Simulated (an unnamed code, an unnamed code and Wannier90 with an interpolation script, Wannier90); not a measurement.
## From a coarse GW mesh to bands everywhere: PtSe2 (1T monolayer)

Wanted: quasiparticle gap and band widths of PtSe2 (1T monolayer) over the whole zone.

Method: PBEsol, Wannier functions and G0W0, plane waves, PAW, in the unnamed code.

**The experiments to reproduce.**

- Gap 1.9 ± 0.05 eV: quasiparticle gap from STS, domains aligned with graphene; scanning tunneling spectroscopy; 8.5 K; monolayer (MBE-grown monolayer on epitaxial bilayer graphene, twist angle near 0 deg) on bilayer graphene on SiC(0001) (“Angular dependence of the interlayer coupling at the interface between two dimensional materials 1T-PtSe2 and graphene”, 2023, arxiv:2311.08165).

- Gap 2 ± 0.1 eV: gap of 1 ML on HOPG, earlier report; monolayer on HOPG (quoted in “Atomic-layer controlled THz Spintronic emission from Epitaxially grown Two dimensional PtSe2/ferromagnet heterostructures”, 2023, arxiv:2305.06895).

- Gap 1.95 ± 0.05 eV: quasiparticle gap of 1 ML from STS, average over islands; scanning tunnelling spectroscopy; monolayer (MBE-grown monolayer islands on bilayer graphene) on bilayer graphene on SiC(0001) (“Atomic-layer controlled THz Spintronic emission from Epitaxially grown Two dimensional PtSe2/ferromagnet heterostructures”, 2023, arxiv:2305.06895).

## 1. The starting structure

The cell holds 3 atoms: 1 Pt and 2 Se. Its edges and angles: a = 3.703 Å, b = 3.703 Å, c = 28.400 Å, α = 90.0°, β = 90.0°, γ = 120.0°. Vacuum lies along c.

The structure was relaxed with PBEsol. The structure was generated from a model, not taken from a measurement. The runs that relaxed it are not among those shown. Spin-orbit coupling is left out unless a step names it. The default PAW set here is soft_2. Its files were made with PBE. The Coulomb interaction is cut off across the vacuum.

## 2. PBEsol bands

The cheap functional maps the bands first; the places of the edges decide which points the dearer methods must see.

This step: DFT, PBEsol, plane waves, PAW.

input.yaml reads:

```yaml
crystal:
  lattice:
    - [3.7030638204, 0.0, 0.0]
    - [-1.8515319102, 3.2069473403, 0.0]
    - [0.0, 0.0, 28.4]
  atoms:
    - { symbol: Pt, position: [0.0, 0.0, 0.5] }
    - { symbol: Se, position: [0.3333333333, 0.6666666667, 0.5455047989] }
    - { symbol: Se, position: [0.6666666667, 0.3333333333, 0.4544952011] }
  periodic: [true, true, false]
kpoints:
  mp_grid: { grid: [12, 12, 1] }
  band_path:
    path:
      - [0, 0, 0]
      - [0.5, 0, 0]
      - [0.3333333333333, 0.3333333333333, 0]
      - [0, 0, 0]
    npoints: 10
hamiltonian:
  xc: pbesol
scf:
  occupations: { method: fermi_dirac, width: 0.02 }
  n_extra_bands: 165
output:
  eigenvalues: true
  forces: true
  stress: true
  fatbands: true
  write_density: true
  write_potential: true
  elf: true
  volumetric_format: npy
```

The run is started by

```console
$ dft run input.yaml --threads 12 --pin off --max-ram 22118MiB --backend cpu --events-out ev --progress --plain --runs-dir out
```

Numbers of over 12 decimals in the logs are rounded to 6 here.

The program printed:

```text
scf.n_extra_bands = 165 over 25 filled bands (N_el = 50.0): the run solves 190 bands
Engine: dft, aarch64-unknown-linux-gnu
Pseudopotentials: kind: paw
Pseudopotential: Pt, paw, valence charge 18, recommended cutoff 420 eV (normal), Pt.paw
Pseudopotential: Se, paw, valence charge 16, recommended cutoff 420 eV (normal), Se.paw
Functional definition: PBEsol
  exchange = pbesol_x
  correlation = pbesol_c
Crystal: 3 atoms, lattice volume = 337.265 Å³
Basis set: ecut = 420 eV, 6635 PW (Γ), exchange–correlation on 50×50×384 points (8 copies of the dense FFT grid, shifted against one another)
Bands: 190, of which v1, the nominal top of the filled ones, is band 25 counted from 1 (24 counted from 0)
Symmetry: 12 space group operations
Space group: P-3m1 (ITA 164), of the structure as read, at distance tolerance 7.0e-5 Å
k-points: 19 of 144
Non-local potential: Pt, projectors of the file, l = 0: 3, l = 1: 2, l = 2: 2, l = 3: 1
Non-local potential: Se, projectors of the file, l = 0: 2, l = 1: 2, l = 2: 3, l = 3: 1
PAW form: soft (Blöchl's): semilocal exchange-correlation on the pseudo side does not see the compensation charge
PAW frozen core: Pt, regenerated for the run's functional, and the local potential with it (the file was generated under x = pbe(κ = 0.804, μ = 0.219515), c = pbe(β = 0.066725))
PAW frozen core: Se, regenerated for the run's functional, and the local potential with it (the file was generated under x = pbe(κ = 0.804, μ = 0.219515), c = pbe(β = 0.066725))
PAW one-centre angular grid: Pt, 590 points (default); XC on 64 Gauss nodes
PAW one-centre angular grid: Se, 590 points (default); XC on 64 Gauss nodes
Initial density: superposition of atomic densities (neutral atoms: chi_scale 0, normalization atom), corrected by the library's trained network
Initial wavefunctions: pseudopotential atomic-orbital guess
Functional: x = pbesol(κ = 0.804, μ = 0.123457), c = pbesol(β = 0.046)
SCF iter   1: F=—  HF=-23233.343962 eV  |F-HF|=—  |Δ(HF+E_count)|=         —  Δρ=1.54e-3  dr2=6.83e-3  ethr=1.77e-3  ⟨swp⟩=6.9  Hψ=20167  notcnv=0  defer=2539
preconditioner: auto → Resta (q_TF=auto, 1.985 Å⁻¹)  ε∞=1.1  [insulator: Δε(μ)=1.430 eV  Ē_g=31.080 eV  σ=0.020 eV  W_gap=1.00  n_scr=34 (ndim 8)  ℏωp=9.5 eV  f_vac=0.783  D(μ)=0.00/eV (n_scr^D=0)  ε∞_Penn≈1.1  vacuum switching on, ρ_ref=7.0e-2 e/Å³]
SCF iter   2: F=—  HF=-23233.341378 eV  |F-HF|=—  |Δ(HF+E_count)|=   2.58e-3  Δρ=8.24e-4  dr2=3.28e-3  ethr=1.37e-5  ⟨swp⟩=3.0  Hψ=4987  notcnv=0  defer=3016
SCF iter   3: F=—  HF=-23233.341386 eV  |F-HF|=—  |Δ(HF+E_count)|=   7.76e-6  Δρ=6.08e-4  dr2=1.85e-3  ethr=6.56e-6  ⟨swp⟩=3.0  Hψ=1056  notcnv=0  defer=3016
SCF iter   4: F=—  HF=-23233.341218 eV  |F-HF|=—  |Δ(HF+E_count)|=   1.68e-4  Δρ=2.51e-4  dr2=1.56e-4  ethr=3.71e-6  ⟨swp⟩=2.2  Hψ=876  notcnv=0  defer=3016
SCF iter   5: F=—  HF=-23233.341267 eV  |F-HF|=—  |Δ(HF+E_count)|=   4.87e-5  Δρ=8.91e-5  dr2=3.28e-5  ethr=3.12e-7  ⟨swp⟩=2.5  Hψ=957  notcnv=0  defer=3016
SCF iter   6: F=—  HF=-23233.341380 eV  |F-HF|=—  |Δ(HF+E_count)|=   1.13e-4  Δρ=1.77e-5  dr2=1.20e-6  ethr=6.55e-8  ⟨swp⟩=2.3  Hψ=1894  notcnv=0  defer=3016
SCF iter   7: F=-23233.341381 eV  HF=-23233.341381 eV  |F-HF|=1.37e-8  |Δ(HF+E_count)|=   9.16e-7  Δρ=2.47e-6  dr2=1.07e-8  ethr=2.00e-10  ⟨swp⟩=30.7  Hψ=51806  notcnv=0
SCF 1 converged in 7 iterations: F = -23233.341381 eV  dr2 = 1.07e-8
[...]
NSCF: frozen V_eff on 31 k-points
SCF converged after 7 iterations
Free energy (F): -23233.341381 eV
Harris-Foulkes:  -23233.341381 eV  (|F-HF|=1.37e-8)
Internal energy: -23233.341381 eV  (E = F + TS)
E sigma→0 (E₀):  -23233.341381 eV
Fermi energy:    -5.020847 eV
--- Per-component energies (eV) ---
  E_band       = -1852.813768
  E_kinetic    = 874.475316
  E_local      = -116974.927420  (includes V_loc(G=0)·N_el)
  E_nonlocal   = -981.596553
  E_hartree    = 57792.649084
  E_xc         = -466.703037
  E_vxc        = -498.165548  (∫ρ·V_xc dr)
  E_paw        = -13053.181831  (= ΣΔE_a)
  E_vpaw       = 142.104224  (= ΣTr[D̂ρ^β])
  E_aug_tail   = -0.000992  (compensation charges beyond the density's cutoff)
  E_ewald      = 49573.640172
  E_core_change = 2.303882  (= ΣΔE_core)
  E_smearing   = -0.000000  (= −TS)
  E_closure    = 0.000000  (closes the sum)
  Σ components = -23233.341381   (vs F -23233.341381, Δ=0.00e0)
--- Forces (eV/Å), atoms counted from 1 ---
  atom   1  Pt     0.00000000     0.00000000     0.00000000
  atom   2  Se     0.00000000     0.00000000     0.01859056
  atom   3  Se     0.00000000     0.00000000    -0.01859056
  max |Σ_I F_I| component: 1.16e-18 eV/Å
--- 2D stress c σ (N/m, compression-positive) ---
       -0.021384       0.000000       0.000000
        0.000000      -0.021384       0.000000
        0.000000       0.000000       0.000000
  P = ½ c Tr σ = -0.0214 N/m
--- Band table (eV; the first three rows and the last of 19) ---
  k-point 0: bands = [... 21 lower, -6.9583, -6.3524, -5.7442, -5.7442, -2.6483, -2.6483, -1.0969 (-1.0970°), -0.5033 (-0.5052°), ... 161 higher]
  k-point 1: bands = [... 21 lower, -7.2251, -6.2129, -5.7834, -5.7408, -3.1812, -2.7715, -0.8288 (-0.8292°), -0.2989 (-0.3043°), ... 161 higher]
  k-point 2: bands = [... 21 lower, -7.7120, -5.9521, -5.8910, -5.8173, -4.0508, -2.9906, -0.2714 (-0.2728°), 0.0178 (0.0113°), ... 161 higher]
  k-point 18: bands = [... 21 lower, -8.3445, -8.0433, -6.7202, -6.7202, -3.8920, -3.8920, 0.4876, 2.5059, ... 161 higher]
  ° read free of the cell's end (the report's vacuum.weakly_bound_levels)
```

The job ended after 19 s (12 threads of Arm Neoverse V2, shared host; peak memory 3.3 GiB; 3.5 min of CPU time).

Numbers from this step:

- filled bands: 25
- gap: 1.424 eV
- valence top at: k = (0.033, 0.033, 0.000)
- conduction bottom at: k = (0.000, 0.250, 0.000)
- least direct gap: 1.591 eV

The gap is indirect, with the least direct gap 0.17 eV higher.

The electronic bands at the labelled points (eV, zero at the top of the highest nominally filled band):

| point | band 22 | band 23 | band 24 | band 25 | band 26 | band 27 | band 28 | band 29 |
| --- | --- | --- | --- | --- | --- | --- | --- | --- |
| Γ | -1.22 | -0.61 | 0.00 | 0.00 | 3.09 | 3.09 | 4.64 | 5.24 |
| halfway | -2.26 | -0.59 | -0.37 | -0.20 | 1.42 | 2.66 | 5.53 | 6.11 |
| M | -2.35 | -1.99 | -1.90 | -1.43 | 2.50 | 2.83 | 4.75 | 6.14 |
| halfway | -2.43 | -2.35 | -1.23 | -0.98 | 2.00 | 2.32 | 5.56 | 7.32 |
| K | -2.60 | -2.30 | -0.98 | -0.98 | 1.85 | 1.85 | 6.23 | 8.25 |
| halfway | -2.30 | -0.88 | -0.71 | -0.02 | 1.80 | 1.90 | 6.34 | 6.36 |
| Γ | -1.22 | -0.61 | 0.00 | 0.00 | 3.09 | 3.09 | 4.64 | 5.24 |

ELF in the ca plane at fractional y = 0.000, with atoms of Pt within 0.2 Å of it. It is the smooth field of the valence electrons, not physical close to the nuclei.

Ten even steps from '0' (0.00) to '9' (0.68), each cell a mean:
```
00000000000000000001347999743100000000000000
00000000000000000012344786443210000000000000
00000000000000001245664444466542100000000000
00000000000000013688886434688886310000000000
00000000000000025899986323689997520000000000
00000000000000024799986324689997420000000000
00000000000000012467775434577764200000000000
00000000000000000123444565444321000000000000
00000000000000000001346898643100000000000000
00000000000000000001358999853100000000000000
```
Columns run along c (16.0 Å, from fractional 0.20 to 0.76 of the cell), rows up along a (3.7 Å). Atoms in or near the plane, at fractional coordinates: Pt at (0.50, 0.00).

Electrostatic potential energy in the ca plane at fractional y = 0.000, with atoms of Pt within 0.2 Å of it. With pseudopotentials it is smooth inside the atoms' cores, unlike the true potential.

Ten even steps from '0' (-43 eV) to '9' (0 eV), each cell a mean:
```
99999999999999999999971000179999999999999999
99999999999999999999985101589999999999999999
99999999999999999999988656889999999999999999
99999999999999999998888888888899999999999999
99999999999999999998778999877899999999999999
99999999999999999998888999888899999999999999
99999999999999999999888878888999999999999999
99999999999999999999986323789999999999999999
99999999999999999999982000389999999999999999
99999999999999999999970000079999999999999999
```
Columns run along c (16.0 Å, from fractional 0.20 to 0.76 of the cell; values clipped at the 3rd and 97th percentile), rows up along a (3.7 Å). Atoms in or near the plane, at fractional coordinates: Pt at (0.50, 0.00).

## 3. Overlaps and projections on 24×24×1

This step: overlaps and projections of PBEsol states for Wannier90, plane waves, PAW.

input.yaml, the sections that differ from step 2:

```yaml
kpoints:
  mp_grid: { grid: [12, 12, 1] }
scf:
  occupations: { method: fixed }
  n_extra_bands: 165
output:
  wannier:
    kmesh: [24, 24, 1]
    projections: [{ species: Pt, l: d, shell: 5 }, { species: Se, l: p, shell: 4 }]
    minimise: false
    seedname: w
    disentanglement: { window: [-12.18, -0.82], frozen_window: [-12.18, -3.82] }
# crystal, hamiltonian: as in step 2
```

The program printed:

```text
[...]
Crystal: 3 atoms, lattice volume = 337.265 Å³
Basis set: ecut = 420 eV, 6635 PW (Γ)
Bands: 190, of which v1, the nominal top of the filled ones, is band 25 counted from 1 (24 counted from 0)
Symmetry: 12 space group operations
[...]
k-points: 19 of 144
[...]
k-point 2: bands = [... 21 lower, -7.7120, -5.9521, -5.8910, -5.8174, -4.0508, -2.9907, -0.2706 (-0.2721°), 0.0173 (0.0102°), ... 161 higher]
  k-point 18: bands = [... 21 lower, -8.3446, -8.0433, -6.7202, -6.7202, -3.8921, -3.8921, 0.4876, 2.5060, ... 161 higher]
  ° read free of the cell's end (the report's vacuum.weakly_bound_levels)
  °? not known for the slab's own: over its row's bound_up_to_ev there, or no deeper under its free states than its continued_xc_part_ev in size
[key lines of the parts left out:]
SCF converged after 7 iterations
Free energy (F): -23233.341398 eV
Fermi energy:    -5.740786 eV
```

Elapsed: 90 s, on 12 threads; peak memory 13 GiB.

(Continued in part 2 of 3.)

[Paths, hosts, dates, memory and timing lines, banners, echoed tables and standing remarks are left out of the program output.]

[Logs are printed without paths, hosts, clocks, repeated set-up lines and the standing remarks that a program may print on its own settings, such as how far it seeks lower states.]

[Runs of the session that timed out or met a known fault of the program may be left out.]

[Hosts, paths, dates, database ids (printed as entryN), source tags and the programs' standing remarks are cut or masked in the printed files.]
